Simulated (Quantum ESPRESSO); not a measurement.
# Bands by layer and vacuum level of monolayer T-SnSe2, part 6 of 6

How far below the vacuum do the levels of monolayer T-SnSe2 lie, and where along the normal do they sit?

Quantum ESPRESSO 7.5; DFT, PBEsol, plane waves, ultrasoft GBRV pseudopotentials, scalar-relativistic (the session's first sound run).

So far, gap on the k-mesh (eV): step 3 (relaxation) 0.768; step 4 (self-consistent run) 0.770; step 7 (with spin–orbit coupling: self-consistent run) 0.727.

**9. With spin–orbit coupling**

Level of this step: DFT, PBEsol, plane waves, norm-conserving PseudoDojo pseudopotentials, with spin-orbit coupling (Quantum ESPRESSO).

The bands are solved at chosen points on the fixed potential.

bands.in

```
&control
  calculation = 'bands'
  prefix = 'pes'
  outdir = './tmp'
  pseudo_dir = './pp'
  verbosity = 'high'
/
&system
  ibrav = 0
  nat = 3
  ntyp = 2
  ecutwfc = 86.0
  ecutrho = 344.0
  occupations = 'smearing'
  nbnd = 62
  smearing = 'fd'
  degauss = 0.00147
  noncolin = .true.
  lspinorb = .true.
/
&electrons
  conv_thr = 1.8e-08
  mixing_beta = 0.3
  electron_maxstep = 120
  mixing_mode = 'local-TF'
  diago_full_acc = .true.
/
ATOMIC_SPECIES
Se 78.9710 Se.upf
Sn 118.7100 Sn.upf
CELL_PARAMETERS angstrom
 3.810999840 0.000000000 0.000000000
 -1.905499920 3.300421140 0.000000000
 0.000000000 0.000000000 18.055728380
ATOMIC_POSITIONS crystal
Se 0.333333330 0.666666670 0.587431920
Sn 0.000000000 0.000000000 0.500000000
Se 0.666666670 0.333333330 0.412568080
K_POINTS crystal
61
 0.33333333 0.33333333 0.00000000 1
 0.31666667 0.31666667 0.00000000 1
 0.30000000 0.30000000 0.00000000 1
 0.28333333 0.28333333 0.00000000 1
 0.26666667 0.26666667 0.00000000 1
 0.25000000 0.25000000 0.00000000 1
 ! [... 53 more points ...]
 0.34166667 0.31666667 0.00000000 1
 0.33333333 0.33333333 0.00000000 1
```

The run is started by

```console
> OMP_NUM_THREADS=1 mpirun -n 4 pw.x -nk 4 -in bands.in > bands.out
```

Log:

```text
[banner, memory and clock lines left out]
Program PWSCF v.7.5 starts

          URL

     Atomic positions and unit cell read from directory:
     ./tmp/pes.save/

     Message from routine setup:
     using ibrav=0 with symmetry is DISCOURAGED, use correct ibrav instead

     G-vector sticks info

     bravais-lattice index     =            0
     lattice parameter (alat)  =       7.2017  a.u.
     unit-cell volume          =    1532.5685 (a.u.)^3
     number of atoms/cell      =            3
     number of atomic types    =            2
     number of electrons       =        46.00
     number of Kohn-Sham states=           62
     kinetic-energy cutoff     =      86.0000  Ry
     charge density cutoff     =     344.0000  Ry
     Exchange-correlation= PBESOL
                           (   1   4  10   8   0   0   0)
     Non magnetic calculation with spin-orbit

     celldm(1)=   7.201746  celldm(2)=   0.000000  celldm(3)=   0.000000
     celldm(4)=   0.000000  celldm(5)=   0.000000  celldm(6)=   0.000000

     crystal axes: (cart. coord. in units of alat)
               a(1) = (   1.000000   0.000000   0.000000 )
               a(2) = (  -0.500000   0.866025   0.000000 )
               a(3) = (   0.000000   0.000000   4.737793 )

     reciprocal axes: (cart. coord. in units 2 pi/alat)
               b(1) = (  1.000000  0.577351 -0.000000 )
               b(2) = (  0.000000  1.154701  0.000000 )
               b(3) = (  0.000000 -0.000000  0.211069 )

     PseudoPot. # 1 for Se read from file:
     ./pp/Se.upf
     Pseudo is Norm-conserving + core correction, Zval = 16.0
     Generated using ONCVPSP code by D. R. Hamann
     Using radial grid of 1214 points, 10 beta functions with:
                l(1) =   0
                l(2) =   0
                l(3) =   1
                l(4) =   1
                l(5) =   1
                l(6) =   1
                l(7) =   2
                l(8) =   2
                l(9) =   2
               l(10) =   2

     PseudoPot. # 2 for Sn read from file:
     ./pp/Sn.upf
     Pseudo is Norm-conserving + core correction, Zval = 14.0
     Generated using ONCVPSP code by D. R. Hamann
     Using radial grid of 1648 points, 10 beta functions with:
                l(1) =   0
                l(2) =   0
                l(3) =   1
                l(4) =   1
                l(5) =   1
                l(6) =   1
                l(7) =   2
                l(8) =   2
                l(9) =   2
               l(10) =   2

     atomic species   valence    mass     pseudopotential
     Se               16.00    78.97100     Se( 1.00)
     Sn               14.00   118.71000     Sn( 1.00)

     12 Sym. Ops., with inversion, found

                                    s                        frac. trans.

      isym =  1     identity

 cryst.   s( 1) = (     1          0          0      )
                  (     0          1          0      )
                  (     0          0          1      )

 cart.    s( 1) = (  1.0000000  0.0000000  0.0000000 )
                  (  0.0000000  1.0000000  0.0000000 )
                  (  0.0000000  0.0000000  1.0000000 )

      isym =  2     180 deg rotation - cart. axis [1,0,0]

 cryst.   s( 2) = (     1          0          0      )
                  (    -1         -1          0      )
                  (     0          0         -1      )

 cart.    s( 2) = (  1.0000000  0.0000000  0.0000000 )
                  (  0.0000000 -1.0000000  0.0000000 )
                  (  0.0000000  0.0000000 -1.0000000 )

      isym =  3     120 deg rotation - cryst. axis [0,0,1]

 cryst.   s( 3) = (     0          1          0      )
                  (    -1         -1          0      )
                  (     0          0          1      )

 cart.    s( 3) = ( -0.5000000 -0.8660258  0.0000000 )
                  (  0.8660250 -0.5000000  0.0000000 )
                  (  0.0000000  0.0000000  1.0000000 )

      isym =  4     120 deg rotation - cryst. axis [0,0,-1]

 cryst.   s( 4) = (    -1         -1          0      )
                  (     1          0          0      )
                  (     0          0          1      )

 cart.    s( 4) = ( -0.5000000  0.8660258  0.0000000 )
                  ( -0.8660250 -0.5000000  0.0000000 )
                  (  0.0000000  0.0000000  1.0000000 )

      isym =  5     180 deg rotation - cryst. axis [0,1,0]

 cryst.   s( 5) = (    -1         -1          0      )
[...]
cart.    s( 5) = ( -0.5000000 -0.8660258  0.0000000 )
[...]
isym =  6     180 deg rotation - cryst. axis [1,1,0]

 cryst.   s( 6) = (     0          1          0      )
[...]
cart.    s( 6) = ( -0.5000000  0.8660258  0.0000000 )
[...]
isym =  7     inversion

 cryst.   s( 7) = (    -1          0          0      )
[...]
cart.    s( 7) = ( -1.0000000  0.0000000  0.0000000 )
[...]
isym =  8     inv. 180 deg rotation - cart. axis [1,0,0]

 cryst.   s( 8) = (    -1          0          0      )
[...]
cart.    s( 8) = ( -1.0000000  0.0000000  0.0000000 )
[...]
isym =  9     inv. 120 deg rotation - cryst. axis [0,0,1]

 cryst.   s( 9) = (     0         -1          0      )
[...]
cart.    s( 9) = (  0.5000000  0.8660258  0.0000000 )
[...]
isym = 10     inv. 120 deg rotation - cryst. axis [0,0,-1]

 cryst.   s(10) = (     1          1          0      )
[...]
cart.    s(10) = (  0.5000000 -0.8660258  0.0000000 )
[...]
isym = 11     inv. 180 deg rotation - cryst. axis [0,1,0]

 cryst.   s(11) = (     1          1          0      )
                  (     0         -1          0      )
                  (     0          0          1      )

 cart.    s(11) = (  0.5000000  0.8660258  0.0000000 )
                  (  0.8660250 -0.5000000  0.0000000 )
                  (  0.0000000  0.0000000  1.0000000 )

      isym = 12     inv. 180 deg rotation - cryst. axis [1,1,0]

 cryst.   s(12) = (     0         -1          0      )
                  (    -1          0          0      )
                  (     0          0          1      )

 cart.    s(12) = (  0.5000000 -0.8660258  0.0000000 )
                  ( -0.8660250 -0.5000000  0.0000000 )
                  (  0.0000000  0.0000000  1.0000000 )

   Cartesian axes

     site n.     atom                  positions (alat units)
         1        Se     tau(   1) = (  -0.0000000   0.5773500   2.7831308  )
         2        Sn     tau(   2) = (   0.0000000   0.0000000   2.3688965  )
         3        Se     tau(   3) = (   0.5000000   0.2886750   1.9546622  )
[...]
k(   14) = (   0.1166667   0.2020727   0.0000000), wk =   0.0163934
        k(   15) = (   0.1000000   0.1732052   0.0000000), wk =   0.0163934
        k(   16) = (   0.0833333   0.1443376   0.0000000), wk =   0.0163934
[...]
cryst. coord.
[...]
k(   54) = (   0.3916667   0.2166667   0.0000000), wk =   0.0163934
        k(   55) = (   0.3833333   0.2333333   0.0000000), wk =   0.0163934
        k(   56) = (   0.3750000   0.2500000   0.0000000), wk =   0.0163934
        k(   57) = (   0.3666667   0.2666667   0.0000000), wk =   0.0163934
        k(   58) = (   0.3583333   0.2833333   0.0000000), wk =   0.0163934
        k(   59) = (   0.3500000   0.3000000   0.0000000), wk =   0.0163934
        k(   60) = (   0.3416667   0.3166667   0.0000000), wk =   0.0163934
        k(   61) = (   0.3333333   0.3333333   0.0000000), wk =   0.0163934

     Dense  grid:   165213 G-vectors     FFT dimensions: (  45,  45, 216)

     Dynamical RAM for                 wfc:      39.05 MB

     Dynamical RAM for     wfc (w. buffer):      39.05 MB

     Dynamical RAM for           str. fact:       5.04 MB

     Dynamical RAM for           local pot:       0.00 MB

     Dynamical RAM for          nlocal pot:      32.12 MB

     Dynamical RAM for                qrad:       7.80 MB

     Dynamical RAM for          rho,v,vnew:      70.30 MB

     Dynamical RAM for           G-vectors:      10.71 MB

     Dynamical RAM for          h,s,v(r/c):       0.70 MB

     Dynamical RAM for          <psi|beta>:       0.19 MB

     Dynamical RAM for                 psi:      78.11 MB

     Dynamical RAM for                hpsi:      78.11 MB

     Dynamical RAM for      wfcinit/wfcrot:      58.67 MB

     The potential is recalculated from file :
     ./tmp/pes.save/charge-density

     Starting wfcs are   54 randomized atomic wfcs +    8 random wfcs

     Band Structure Calculation
     Davidson diagonalization with overlap

     Computing kpt #:     1  of    16 on this pool

     Computing kpt #:     2  of    16 on this pool

     Computing kpt #:     3  of    16 on this pool

     Computing kpt #:     4  of    16 on this pool

     Computing kpt #:     5  of    16 on this pool

     Computing kpt #:     6  of    16 on this pool

     Computing kpt #:     7  of    16 on this pool

     Computing kpt #:     8  of    16 on this pool

     Computing kpt #:     9  of    16 on this pool

     Computing kpt #:    10  of    16 on this pool

     Computing kpt #:    11  of    16 on this pool

     Computing kpt #:    12  of    16 on this pool

     Computing kpt #:    13  of    16 on this pool

     Computing kpt #:    14  of    16 on this pool

     Computing kpt #:    15  of    16 on this pool

     Computing kpt #:    16  of    16 on this pool

     ethr =  3.91E-11,  avg # of iterations = 42.7

     End of band structure calculation

          k = 0.3333 0.5774 0.0000 ( 20658 PWs)   bands (ev):

   -48.4155 -48.4155 -48.4154 -48.4154 -48.3739 -48.3739 -48.3739 -48.3739
   -47.5297 -47.5297 -47.5297 -47.5297 -47.4944 -47.4944 -47.4943 -47.4943
   -47.4763 -47.4763 -47.4763 -47.4763 -22.7960 -22.7960 -22.7877 -22.7877
   -21.7733 -21.7733 -21.7678 -21.7678 -21.7231 -21.7231 -12.8178 -12.8178
   -12.8054 -12.8054  -8.3525  -8.3525  -4.8963  -4.8963  -4.8864  -4.8864
    -4.5024  -4.5024  -2.0374  -2.0374  -1.9662  -1.9662   0.7315   0.7315
     4.0547   4.0547   4.2309   4.2309   5.5324   5.5324   6.9889   6.9889
     7.5624   7.5624   7.6236   7.6236   7.6940   7.6940

          k = 0.3167 0.5485 0.0000 ( 20616 PWs)   bands (ev):

   -48.4155 -48.4155 -48.4154 -48.4154 -48.3739 -48.3739 -48.3739 -48.3739
   -47.5297 -47.5297 -47.5297 -47.5297 -47.4944 -47.4944 -47.4943 -47.4943
   -47.4763 -47.4763 -47.4763 -47.4763 -22.7962 -22.7962 -22.7875 -22.7875
   -21.7743 -21.7743 -21.7667 -21.7667 -21.7231 -21.7231 -12.8706 -12.8706
   -12.7663 -12.7663  -8.3427  -8.3427  -4.9399  -4.9399  -4.8772  -4.8772
    -4.4278  -4.4278  -2.0888  -2.0888  -1.9166  -1.9166   0.7343   0.7343
     4.0140   4.0140   4.2625   4.2625   5.5079   5.5079   6.8952   6.8952
     7.3970   7.3970   7.6569   7.6569   7.7253   7.7253

          k = 0.3000 0.5196 0.0000 ( 20643 PWs)   bands (ev):

   -48.4155 -48.4155 -48.4155 -48.4155 -48.3739 -48.3739 -48.3739 -48.3739
   -47.5297 -47.5297 -47.5297 -47.5297 -47.4944 -47.4944 -47.4943 -47.4943
[...]
7.1349   7.1349   7.5390   7.5390   7.7442   7.7442

          k = 0.2833 0.4907 0.0000 ( 20637 PWs)   bands (ev):

[...]
6.8485   6.8485   7.3316   7.3316   7.7164   7.7164

          k = 0.2667 0.4619 0.0000 ( 20621 PWs)   bands (ev):

[...]
6.5636   6.5636   7.1054   7.1054   7.5930   7.5930

          k = 0.2500 0.4330 0.0000 ( 20607 PWs)   bands (ev):

[...]
6.3426   6.3426   6.8897   6.8897   7.3770   7.3770

          k = 0.2333 0.4041 0.0000 ( 20625 PWs)   bands (ev):

[...]
6.2655   6.2655   6.6971   6.6971   7.1237   7.1237

          k = 0.2167 0.3753 0.0000 ( 20629 PWs)   bands (ev):

[...]
6.2046   6.2046   6.5422   6.5422   6.8672   6.8672

          k = 0.2000 0.3464 0.0000 ( 20641 PWs)   bands (ev):

[...]
6.1151   6.1151   6.4633   6.4633   6.6240   6.6240

          k = 0.1833 0.3175 0.0000 ( 20637 PWs)   bands (ev):

[...]
5.9694   5.9694   6.3972   6.3972   6.4894   6.4894

          k = 0.1667 0.2887 0.0000 ( 20633 PWs)   bands (ev):

[...]
5.7944   5.7944   6.2132   6.2132   6.5737   6.5737

          k = 0.1500 0.2598 0.0000 ( 20653 PWs)   bands (ev):

[...]
5.6118   5.6118   6.0827   6.0827   6.6731   6.6731

          k = 0.1333 0.2309 0.0000 ( 20661 PWs)   bands (ev):

[...]
5.4311   5.4311   6.0320   6.0320   6.5368   6.5368

          k = 0.1167 0.2021 0.0000 ( 20659 PWs)   bands (ev):

[...]
5.2573   5.2573   6.0680   6.0680   6.3641   6.3641

          k = 0.1000 0.1732 0.0000 ( 20689 PWs)   bands (ev):

[...]
5.0942   5.0942   6.1723   6.1723   6.2021   6.2021

          k = 0.0833 0.1443 0.0000 ( 20713 PWs)   bands (ev):

[...]
4.9446   4.9446   6.0455   6.0455   6.3369   6.3369

[...]
k = 0.4083 0.4474 0.0000 ( 20644 PWs)   bands (ev):

[...]
7.7374   7.7374   7.7590   7.7590   7.9222   7.9222

          k = 0.4000 0.4619 0.0000 ( 20636 PWs)   bands (ev):

[...]
7.7439   7.7439   7.7628   7.7628   7.8560   7.8560

          k = 0.3917 0.4763 0.0000 ( 20652 PWs)   bands (ev):

[...]
7.7096   7.7096   7.7544   7.7544   7.8311   7.8311

          k = 0.3833 0.4907 0.0000 ( 20634 PWs)   bands (ev):

[...]
7.6541   7.6541   7.7323   7.7323   7.8331   7.8331

          k = 0.3750 0.5052 0.0000 ( 20630 PWs)   bands (ev):

[...]
7.6082   7.6082   7.6975   7.6975   7.8337   7.8337

          k = 0.3667 0.5196 0.0000 ( 20628 PWs)   bands (ev):

[...]
7.5803   7.5803   7.6536   7.6536   7.8248   7.8248

          k = 0.3583 0.5340 0.0000 ( 20636 PWs)   bands (ev):

[...]
4.0082   4.0082   4.2575   4.2575   5.4496   5.4496   6.6157   6.6157
     7.5642   7.5642   7.6148   7.6148   7.8031   7.8031

          k = 0.3500 0.5485 0.0000 ( 20624 PWs)   bands (ev):

   -48.4155 -48.4155 -48.4154 -48.4154 -48.3739 -48.3739 -48.3739 -48.3739
   -47.5297 -47.5297 -47.5297 -47.5297 -47.4944 -47.4944 -47.4943 -47.4943
   -47.4763 -47.4763 -47.4763 -47.4763 -22.7962 -22.7962 -22.7875 -22.7875
   -21.7744 -21.7744 -21.7666 -21.7666 -21.7231 -21.7231 -12.8637 -12.8637
   -12.7717 -12.7717  -8.3448  -8.3448  -4.9557  -4.9557  -4.8637  -4.8637
    -4.4262  -4.4262  -2.0775  -2.0775  -1.9267  -1.9267   0.7308   0.7308
     4.0280   4.0280   4.2484   4.2484   5.4983   5.4983   6.8115   6.8115
     7.5416   7.5416   7.6094   7.6094   7.7674   7.7674

[... further rows ...]
```

The job ended after 6.6 min (4 MPI ranks of AMD EPYC 7R43, shared host).

This step gave:

| Property | Result |
| --- | --- |
| gap on the path | 0.7267 eV |
| least direct gap on the path | 1.094 eV |
| valence top on path | 2.00e-4 eV |

Electronic bands along the path, in eV, zero at the valence-band maximum; v1 is the highest filled band, c1 the lowest empty one:

```csv
point,v4,v3,v2,v1,c1,c2,c3,c4
K,-0.96,-0.96,-0.89,-0.89,1.81,1.81,5.13,5.13
halfway,-1.02,-1.02,-0.52,-0.52,2.18,2.18,4.58,4.58
Γ,-0.28,-0.28,0.00,0.00,1.57,1.57,2.93,2.93
halfway,-0.91,-0.91,-0.14,-0.14,1.80,1.80,4.01,4.01
M,-0.83,-0.83,-0.37,-0.37,0.73,0.73,3.98,3.98
halfway,-0.98,-0.98,-0.72,-0.72,1.53,1.53,5.00,5.00
K,-0.96,-0.96,-0.89,-0.89,1.81,1.81,5.13,5.13
```

On this path the gap is indirect, 0.73 eV, with the valence top at Γ and the conduction bottom at M. The least direct gap is 1.09 eV.

**10. Results**

```json
{
  "ionisation potential": "6.03 eV",
  "electron affinity (Kohn–Sham)": "5.26 eV"
}
```

The valence top of monolayer T-SnSe2 lies 6.03 eV below the vacuum and the lowest empty level 5.26 eV without spin–orbit coupling (5.98 and 5.25 eV with it). The gap on the path is indirect, from a point between Γ and M to M; with spin–orbit coupling it is indirect, from Γ to M, 0.73 eV. The scalar-relativistic gap is 0.13 eV wider than in the crystal as given, the usual direction, since the bands that disperse along the stacking narrow in few sheets; relaxation of the sheet may add to it. The in-plane lattice is the parent's, not this functional's own, and band edges are sensitive to such strain. The affinity uses the Kohn–Sham gap, which is too small, so the true affinity is lower and the true ionisation potential usually higher.

[Logs are printed without paths, hosts, clocks, repeated set-up lines and the standing remarks that a program may print on its own settings, such as how far it seeks lower states.]

[Hosts, paths, dates, database ids (printed as entryN), source tags and the programs' standing remarks are cut or masked in the printed files.]

[Maps of the electrostatic potential energy from the unnamed code leave out the sawtooth potential of an applied field or a dipole correction, so their vacuum need not be flat; work functions include it.]
